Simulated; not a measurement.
# TiO2 (Rutile): a sound gap and some common mistakes

How do typical input mistakes show in the output? The test case is TiO2 (Rutile).

Method: DFT, r2SCAN, plane waves, PAW.

**1. Starting point**

The structure is tetragonal, space group P4_2/mnm (No. 136). The conventional cell has a = 4.592 Å, b = 4.592 Å, c = 2.957 Å, α = 90.00°, β = 90.00°, γ = 90.00°. Nearest to Ti lie 6 O at 1.95 to 1.98 Å. O has 3 Ti at 1.95 to 1.98 Å nearest. Farther neighbours and most contacts between anions are not listed.

The cell and positions come from the Crystallography Open Database and are kept as given unless a step says otherwise. The default PAW set here is soft_2. Its files were made with PBE.

**2. The sound run: r2SCAN bands**

The cheap functional maps the bands first; the places of the edges decide which points the dearer methods must see.

The input, input.yaml:

```yaml
crystal:
  lattice:
    - [4.5922, 0.0, 0.0]
    - [0.0, 4.5922, 0.0]
    - [0.0, 0.0, 2.9574]
  atoms:
    - { symbol: Ti, position: [0.0, 0.0, 0.0] }
    - { symbol: Ti, position: [0.5, 0.5, 0.5] }
    - { symbol: O, position: [0.30496, 0.30496, 0.0] }
    - { symbol: O, position: [0.19504, 0.80496, 0.5] }
    - { symbol: O, position: [0.69504, 0.69504, 0.0] }
    - { symbol: O, position: [0.80496, 0.19504, 0.5] }
kpoints:
  mp_grid: { grid: [6, 6, 8] }
  band_path:
    path:
      - [[0.0, 0.0, 0.0], [0.0, 0.5, 0.0], [0.5, 0.5, 0.0], [0.0, 0.0, 0.0], [0.0, 0.0, 0.5], [0.0, 0.5, 0.5], [0.5, 0.5, 0.5], [0.0, 0.0, 0.5]]
      - [[0.0, 0.5, 0.0], [0.0, 0.5, 0.5]]
      - [[0.5, 0.5, 0.0], [0.5, 0.5, 0.5]]
    npoints: 10
hamiltonian:
  xc: r2scan
scf:
  occupations: { method: fermi_dirac, width: 0.02 }
  n_extra_bands: 6
output:
  eigenvalues: true
  forces: true
  stress: true
  write_density: true
  write_potential: true
  elf: true
  volumetric_format: npy
```

Command:

```
> dft run input.yaml --threads 3 --pin off --max-ram 92160MiB --backend cuda --events-out ev --progress --plain --runs-dir out --devices 1 --max-vram 13GiB
```

Numbers of over 12 decimals in the logs are rounded to 6 here.

Output:

```text
scf.n_extra_bands = 6 over 24 filled bands (N_el = 48.0): the run solves 30 bands
GPUs: using 1 of 1 available (devices: 1).
Engine: dft, x86_64-unknown-linux-gnu
Pseudopotentials: kind: paw
Pseudopotential: Ti, paw, valence charge 12, recommended cutoff 500 eV (meta_gga), Ti.paw
Pseudopotential: O, paw, valence charge 6, recommended cutoff 500 eV (meta_gga), O.paw
Functional definition: r2SCAN
  parameter k0 = 0.174
  parameter k1 = 0.065
  parameter a1 = 4.9479
  exchange = r2scan_x(k0 = k0, k1 = k1, a1 = a1)
  correlation = r2scan_c
device memory: the entry about to start is reckoned to put 2.9 GiB on a device that reports 53.1 GiB free (of which the cap on the GPU budget leaves the run 13.0 GiB)
GPU FFT provider: cuFFT
GPU libraries: cuBLAS 13.8.2, cuFFT 12.4.0, cuSOLVER 12.3.4
Crystal: 6 atoms, lattice volume = 62.367 Å³
Basis set: ecut = 500 eV, 1559 PW (Γ), exchange–correlation on 144×144×96 points (64 copies of the dense FFT grid, shifted against one another)
Bands: 30, of which v1, the nominal top of the filled ones, is band 24 counted from 1 (23 counted from 0)
Symmetry: 16 space group operations
Space group: P42/mnm (ITA 136), of the structure as read, at distance tolerance 4.0e-5 Å
k-points: 50 of 288
Non-local potential: Ti, projectors of the file, l = 0: 3, l = 1: 2, l = 2: 3, l = 3: 1
Non-local potential: O, projectors of the file, l = 0: 2, l = 1: 2, l = 2: 1
PAW form: soft (Blöchl's): semilocal exchange-correlation on the pseudo side does not see the compensation charge
PAW frozen core: Ti, regenerated for the run's functional (the file was generated under x = pbe(κ = 0.804, μ = 0.219515), c = pbe(β = 0.066725))
PAW frozen core: O, regenerated for the run's functional (the file was generated under x = pbe(κ = 0.804, μ = 0.219515), c = pbe(β = 0.066725))
PAW one-centre angular grid: Ti, 590 points (default); XC on 160 Gauss nodes
PAW one-centre angular grid: O, 302 points (default); XC on 160 Gauss nodes
Initial density: superposition of atomic densities (neutral atoms: chi_scale 0, normalization atom), corrected by the library's trained network
Initial wavefunctions: pseudopotential atomic-orbital guess
GPU buffer pool allocated for 31104 grid points (all kernels)
GPU transforms: local potential and band sums: pruned to the plane-wave sphere, on 36×36×24
Functional: x = r2scan, c = r2scan; τ floored in thin density (d = 2e-4 eV/Å³)
SCF iter   1: F=—  HF=-7292.561262 eV  |F-HF|=—  |Δ(HF+E_count)|=         —  Δρ=2.75e-2  dr2=5.49e-1  dr2_τ=3.86e-1  ethr=1.77e-3  ⟨swp⟩=6.0  Hψ=6193  notcnv=0
[...]
SCF iter   5: F=—  HF=-7292.577401 eV  |F-HF|=—  |Δ(HF+E_count)|=   1.02e-4  Δρ=1.82e-4  dr2=2.42e-5  dr2_τ=1.40e-6  ethr=8.82e-7  ⟨swp⟩=2.0  Hψ=2251  notcnv=0  defer=75
SCF iter   6: F=—  HF=-7292.577507 eV  |F-HF|=—  |Δ(HF+E_count)|=   1.06e-4  Δρ=4.41e-5  dr2=1.75e-6  dr2_τ=7.88e-8  ethr=5.05e-8  ⟨swp⟩=2.0  Hψ=2663  notcnv=0  defer=73
SCF iter   7: F=—  HF=-7292.577507 eV  |F-HF|=—  |Δ(HF+E_count)|=   8.95e-8  Δρ=1.71e-5  dr2=2.14e-7  dr2_τ=1.03e-8  ethr=3.64e-9  ⟨swp⟩=2.1  Hψ=2061  notcnv=0  defer=73
SCF iter   8: F=-7292.577507 eV  HF=-7292.577507 eV  |F-HF|=1.69e-9  |Δ(HF+E_count)|=   9.27e-9  Δρ=2.24e-6  dr2=3.50e-9  dr2_τ=5.32e-11  ethr=2.08e-10  ⟨swp⟩=12.6  Hψ=10386  notcnv=0
SCF 1 converged in 8 iterations: F = -7292.577507 eV  dr2 = 3.50e-9
[...]
device memory: the entry about to start is reckoned to put 3.5 GiB on a device that reports 47.7 GiB free (of which the cap on the GPU budget leaves the run 13.0 GiB)
NSCF: frozen V_eff on 93 k-points, pencils in batches of 32, up to order 132
SCF converged after 8 iterations
Free energy (F): -7292.577507 eV
Harris-Foulkes:  -7292.577507 eV  (|F-HF|=1.69e-9)
Internal energy: -7292.577507 eV  (E = F + TS)
E sigma→0 (E₀):  -7292.577507 eV
Fermi energy:    9.929260 eV
--- Per-component energies (eV) ---
  E_band       = -440.224682
  E_kinetic    = 1251.266532
  E_local      = -3077.472757  (includes V_loc(G=0)·N_el)
  E_nonlocal   = 191.770690
  E_hartree    = 1169.877896
  E_xc         = -482.969114
  E_vxc        = -693.312391  (∫ρ·V_xc dr)
  E_paw        = -2747.325973  (= ΣΔE_a)
  E_vpaw       = -497.831141  (= ΣTr[D̂ρ^β])
  E_aug_tail   = 0.004724  (compensation charges beyond the density's cutoff)
  E_vtau       = 45.594013  (kinetic-family band-sum trace: ∫τ·v_τ [+ j·A + Jᵃ·Aᵃ] dr)
  E_ewald      = -3597.094824
  E_core_change = -0.634678  (= ΣΔE_core)
  E_smearing   = -0.000000  (= −TS)
  E_closure    = 0.000000  (closes the sum)
  Σ components = -7292.577507   (vs F -7292.577507, Δ=0.00e0)
--- Forces (eV/Å), atoms counted from 1 ---
  atom   1  Ti     0.00000000    -0.00000000     0.00000000
  atom   2  Ti     0.00000000    -0.00000000     0.00000000
  atom   3  O     -0.03594879    -0.03594879     0.00000000
  atom   4  O      0.03594879    -0.03594879     0.00000000
  atom   5  O      0.03594879     0.03594879     0.00000000
  atom   6  O     -0.03594879     0.03594879     0.00000000
  max |Σ_I F_I| component: 6.94e-18 eV/Å
--- Stress (GPa, compression-positive) ---
        0.393745       0.000000       0.000000
        0.000000       0.393745       0.000000
        0.000000       0.000000      -0.186269
  P = ⅓ Tr σ = 0.2004 GPa (2.004 kbar)
--- Band table (eV; the first three rows and the last of 50) ---
  k-point 0: bands = [... 20 lower, 8.0693, 8.3473, 8.3473, 8.8194, 11.0508, 11.3865, 11.5845, 11.6793, ... 2 higher]
  k-point 1: bands = [... 20 lower, 7.4530, 8.0454, 8.0454, 8.7319, 11.4147, 11.4884, 11.5187, 11.8711, ... 2 higher]
  k-point 2: bands = [... 20 lower, 6.9793, 7.3161, 7.3161, 8.3340, 11.4058, 11.7445, 12.0226, 12.3033, ... 2 higher]
  k-point 49: bands = [... 20 lower, 7.5094, 7.5094, 8.1141, 8.1141, 11.7621, 11.7621, 12.4075, 12.4075, ... 2 higher]
```

The job ended after 11 s (1 × NVIDIA H100 80GB HBM3 (shared by 6 runs) with 3 threads of AMD EPYC 7R13 (Zen 3), shared host; peak memory 1.1 GiB).

Numbers from this step:

* pressure: 0.2004 GPa
* filled bands: 24
* gap: 2.231 eV
* valence top at: Γ
* conduction bottom at: Γ
* least direct gap: 2.231 eV

The gap is direct, at Γ.

**3. Faulty input 1**

The input, input.yaml:

```yaml
crystal:
  lattice:
    - [8.6780001964, 0.0, 0.0]
    - [0.0, 8.6780001964, 0.0]
    - [0.0, 0.0, 5.5886759681]
  atoms:
    - { symbol: Ti, position: [0.0, 0.0, 0.0] }
    - { symbol: Ti, position: [0.5, 0.5, 0.5] }
    - { symbol: O, position: [0.30496, 0.30496, 0.0] }
    - { symbol: O, position: [0.19504, 0.80496, 0.5] }
    - { symbol: O, position: [0.69504, 0.69504, 0.0] }
    - { symbol: O, position: [0.80496, 0.19504, 0.5] }
kpoints:
  mp_grid: { grid: [2, 2, 4] }
hamiltonian:
  xc: r2scan
scf:
  occupations: { method: fermi_dirac, width: 0.1 }
  n_extra_bands: 6
  max_iter: 50
output:
  eigenvalues: true
  forces: true
  stress: true
```

Output:

```text
scf.n_extra_bands = 6 over 24 filled bands (N_el = 48.0): the run solves 30 bands
GPUs: using 1 of 1 available (devices: 1).
Engine: dft, x86_64-unknown-linux-gnu
Pseudopotentials: kind: paw
Pseudopotential: Ti, paw, valence charge 12, recommended cutoff 500 eV (meta_gga), Ti.paw
Pseudopotential: O, paw, valence charge 6, recommended cutoff 500 eV (meta_gga), O.paw
Functional definition: r2SCAN
  parameter k0 = 0.174
  parameter k1 = 0.065
  parameter a1 = 4.9479
  exchange = r2scan_x(k0 = k0, k1 = k1, a1 = a1)
  correlation = r2scan_c
device memory: the entry about to start is reckoned to put 3.3 GiB on a device that reports 19.4 GiB free (of which the cap on the GPU budget leaves the run 13.0 GiB)
GPU FFT provider: cuFFT
GPU libraries: cuBLAS 13.8.2, cuFFT 12.4.0, cuSOLVER 12.3.4
Crystal: 6 atoms, lattice volume = 420.870 Å³
Basis set: ecut = 500 eV, 10653 PW (Γ), exchange–correlation on 256×256×180 points (64 copies of the dense FFT grid, shifted against one another)
Bands: 30, of which v1, the nominal top of the filled ones, is band 24 counted from 1 (23 counted from 0)
Symmetry: 16 space group operations
Space group: P42/mnm (ITA 136), of the structure as read, at distance tolerance 7.5e-5 Å
k-points: 9 of 16
Non-local potential: Ti, projectors of the file, l = 0: 3, l = 1: 2, l = 2: 3, l = 3: 1
Non-local potential: O, projectors of the file, l = 0: 2, l = 1: 2, l = 2: 1
PAW form: soft (Blöchl's): semilocal exchange-correlation on the pseudo side does not see the compensation charge
PAW frozen core: Ti, regenerated for the run's functional (the file was generated under x = pbe(κ = 0.804, μ = 0.219515), c = pbe(β = 0.066725))
PAW frozen core: O, regenerated for the run's functional (the file was generated under x = pbe(κ = 0.804, μ = 0.219515), c = pbe(β = 0.066725))
PAW one-centre angular grid: Ti, 590 points (default); XC on 160 Gauss nodes
PAW one-centre angular grid: O, 302 points (default); XC on 160 Gauss nodes
Initial density: superposition of atomic densities (neutral atoms: chi_scale 0, normalization atom), corrected by the library's trained network
Initial wavefunctions: pseudopotential atomic-orbital guess
GPU buffer pool allocated for 184320 grid points (all kernels)
GPU transforms: local potential and band sums: pruned to the plane-wave sphere, on 64×64×45
Functional: x = r2scan, c = r2scan; τ floored in thin density (d = 2e-4 eV/Å³)
SCF iter   1: F=—  HF=-7253.124535 eV  |F-HF|=—  |Δ(HF+E_count)|=         —  Δρ=9.07e-2  dr2=7.34e1  dr2_τ=2.43e0  ethr=1.77e-3  ⟨swp⟩=4.3  Hψ=882  notcnv=0
preconditioner: auto → Resta (q_TF=auto, 1.900 Å⁻¹)  ε∞=46.4  [insulator: Δε(μ)=1.042 eV  Ē_g=1.316 eV  σ=0.100 eV  W_gap=0.99  n_scr=46 (ndim 8)  ℏωp=8.9 eV  f_vac=0.474  D(μ)=0.75/eV (n_scr^D=0)  ε∞_Penn≈46.4  vacuum switching on, ρ_ref=1.3e-4 e/Å³]
[...]
SCF iter   3: F=—  HF=-7252.085421 eV  |F-HF|=—  |Δ(HF+E_count)|=    1.05e2  Δρ=1.62e-1  dr2=2.15e2  dr2_τ=6.64e0  ethr=1.77e-3  ⟨swp⟩=5.0  Hψ=890  notcnv=0  defer=2
SCF iter   4: F=—  HF=-7250.842673 eV  |F-HF|=—  |Δ(HF+E_count)|=    1.24e0  Δρ=4.54e-2  dr2=1.92e1  dr2_τ=9.21e-1  ethr=1.77e-3  ⟨swp⟩=3.2  Hψ=611  notcnv=0
SCF iter   5: F=—  HF=-7250.582253 eV  |F-HF|=—  |Δ(HF+E_count)|=   2.60e-1  Δρ=1.74e-2  dr2=1.74e0  dr2_τ=1.53e-1  ethr=1.77e-3  ⟨swp⟩=1.9  Hψ=370  notcnv=0
SCF iter   6: F=—  HF=-7250.839022 eV  |F-HF|=—  |Δ(HF+E_count)|=   2.57e-1  Δρ=6.63e-2  dr2=3.59e1  dr2_τ=9.22e-1  ethr=1.77e-3  ⟨swp⟩=2.2  Hψ=316  notcnv=0  recentre
SCF iter   7: F=—  HF=-7250.649244 eV  |F-HF|=—  |Δ(HF+E_count)|=   1.90e-1  Δρ=2.04e-2  dr2=4.01e0  dr2_τ=1.21e-1  ethr=1.77e-3  ⟨swp⟩=3.1  Hψ=796  notcnv=0
SCF iter   8: F=—  HF=-7250.642548 eV  |F-HF|=—  |Δ(HF+E_count)|=   6.70e-3  Δρ=1.38e-2  dr2=1.84e0  dr2_τ=2.01e-2  ethr=1.77e-3  ⟨swp⟩=1.0  Hψ=270  notcnv=0
SCF iter   9: F=—  HF=-7250.707102 eV  |F-HF|=—  |Δ(HF+E_count)|=   6.46e-2  Δρ=2.08e-2  dr2=3.52e0  dr2_τ=1.20e-1  ethr=1.77e-3  ⟨swp⟩=2.2  Hψ=338  notcnv=0
SCF iter  10: F=—  HF=-7250.692945 eV  |F-HF|=—  |Δ(HF+E_count)|=   1.42e-2  Δρ=1.18e-2  dr2=1.11e0  dr2_τ=1.50e-2  ethr=1.77e-3  ⟨swp⟩=1.3  Hψ=288  notcnv=0
[...]
SCF iter  41: F=-7250.724327 eV  HF=-7250.724091 eV  |F-HF|=2.36e-4  |Δ(HF+E_count)|=   5.20e-4  Δρ=4.45e-4  dr2=1.95e-4  dr2_τ=1.28e-5  ethr=3.87e-7  ⟨swp⟩=3.6  Hψ=732  notcnv=0
SCF iter  42: F=-7250.721553 eV  HF=-7250.726625 eV  |F-HF|=5.07e-3  |Δ(HF+E_count)|=   2.53e-3  Δρ=9.79e-4  dr2=6.09e-3  dr2_τ=2.11e-4  ethr=3.87e-7  ⟨swp⟩=4.7  Hψ=1043  notcnv=0  recentre
SCF iter  43: F=-7250.724592 eV  HF=-7250.724450 eV  |F-HF|=1.41e-4  |Δ(HF+E_count)|=   2.17e-3  Δρ=5.78e-4  dr2=4.40e-4  dr2_τ=4.08e-5  ethr=3.87e-7  ⟨swp⟩=4.9  Hψ=1059  notcnv=0
SCF iter  44: F=-7250.725416 eV  HF=-7250.725412 eV  |F-HF|=4.07e-6  |Δ(HF+E_count)|=   9.62e-4  Δρ=5.87e-4  dr2=6.40e-4  dr2_τ=4.81e-5  ethr=3.87e-7  ⟨swp⟩=3.8  Hψ=751  notcnv=0
SCF iter  45: F=-7250.724517 eV  HF=-7250.724463 eV  |F-HF|=5.40e-5  |Δ(HF+E_count)|=   9.50e-4  Δρ=6.49e-4  dr2=6.38e-4  dr2_τ=5.35e-5  ethr=3.87e-7  ⟨swp⟩=4.2  Hψ=728  notcnv=0
SCF iter  46: F=-7250.724050 eV  HF=-7250.724197 eV  |F-HF|=1.48e-4  |Δ(HF+E_count)|=   2.65e-4  Δρ=6.53e-4  dr2=8.23e-4  dr2_τ=5.55e-5  ethr=3.87e-7  ⟨swp⟩=3.7  Hψ=554  notcnv=0
SCF iter  47: F=-7250.722743 eV  HF=-7250.723803 eV  |F-HF|=1.06e-3  |Δ(HF+E_count)|=   3.94e-4  Δρ=6.62e-4  dr2=1.70e-3  dr2_τ=5.96e-5  ethr=3.87e-7  ⟨swp⟩=3.4  Hψ=610  notcnv=0
SCF iter  48: F=-7250.719127 eV  HF=-7250.725579 eV  |F-HF|=6.45e-3  |Δ(HF+E_count)|=   1.78e-3  Δρ=1.18e-3  dr2=7.82e-3  dr2_τ=2.65e-4  ethr=3.87e-7  ⟨swp⟩=2.4  Hψ=1711  notcnv=0  recentre
SCF iter  49: F=-7250.721881 eV  HF=-7250.722940 eV  |F-HF|=1.06e-3  |Δ(HF+E_count)|=   2.64e-3  Δρ=5.41e-4  dr2=1.46e-3  dr2_τ=4.61e-5  ethr=3.87e-7  ⟨swp⟩=2.8  Hψ=1572  notcnv=0
SCF iter  50: F=-7250.723521 eV  HF=-7250.723349 eV  |F-HF|=1.72e-4  |Δ(HF+E_count)|=   4.08e-4  Δρ=3.56e-4  dr2=1.28e-4  dr2_τ=2.01e-5  ethr=3.87e-7  ⟨swp⟩=2.0  Hψ=1457  notcnv=0
Error: did not converge after 50 iterations: dr2 = 1.28e-4 (threshold 1.00e-7), under the density mixer `msr1`, which `scf.mixing.algorithm: auto` chose by the deck's other keys (type `scf.mixing.algorithm: msr1` to keep it); the highest band holds charge, and too few bands can keep an SCF from converging: raise `scf.n_extra_bands` (try 36 bands in all); raise `scf.max_iter`, which need not help a stalled SCF, or adj [...]
```

The job ended after 9.5 s (1 × NVIDIA H100 80GB HBM3 (shared by 6 runs) with 3 threads; peak memory 0.99 GiB).

**Question.** What is wrong here?

Residual by cycle:

cycle, log10 residual and a bar from the least value:
```
        1        1.9 ##############################
        5        0.2 ######################
       10        0.0 #####################
       14       -1.4 #############
       19       -3.3 ###
       23       -2.9 #####
       28       -2.5 #######
       32       -3.4 ##
       37       -2.3 ########
       41       -3.7 #
       46       -3.1 ####
       50       -3.9
```

No converged result was reached; the numbers in the log don't describe the system.

After 50 cycles the residual stands at 1.3e-4, against 0.0011 at cycle 26 and a least value of 1.3e-4. The cap of 50 cycles in the input ended the loop.

The program's message: “Error: did not converge after 50 iterations: dr2 = 1.28e-4 (threshold 1.00e-7), under the density mixer `msr1`, which `scf.mixing.algorithm: auto` chose by the deck's other keys (type `scf.mixing.algo …”

The fault: lattice typed in bohr. The numbers were read as ångström, so the cell is 1.89 times too long in every direction and the atoms are nearly free.

(Part 1 of 2 ends here.)

[Paths, hosts, dates, memory and timing lines, banners, echoed tables and standing remarks are left out of the program output.]

[Logs are printed without paths, hosts, clocks, repeated set-up lines and the standing remarks that a program may print on its own settings, such as how far it seeks lower states.]

[Runs of the session that timed out or met a known fault of the program may be left out.]

[Cells called generated may have been cut or substituted from an entry of the Crystallography Open Database or the Materials Project.]

[Hosts, paths, dates, database ids (printed as entryN), source tags and the programs' standing remarks are cut or masked in the printed files.]
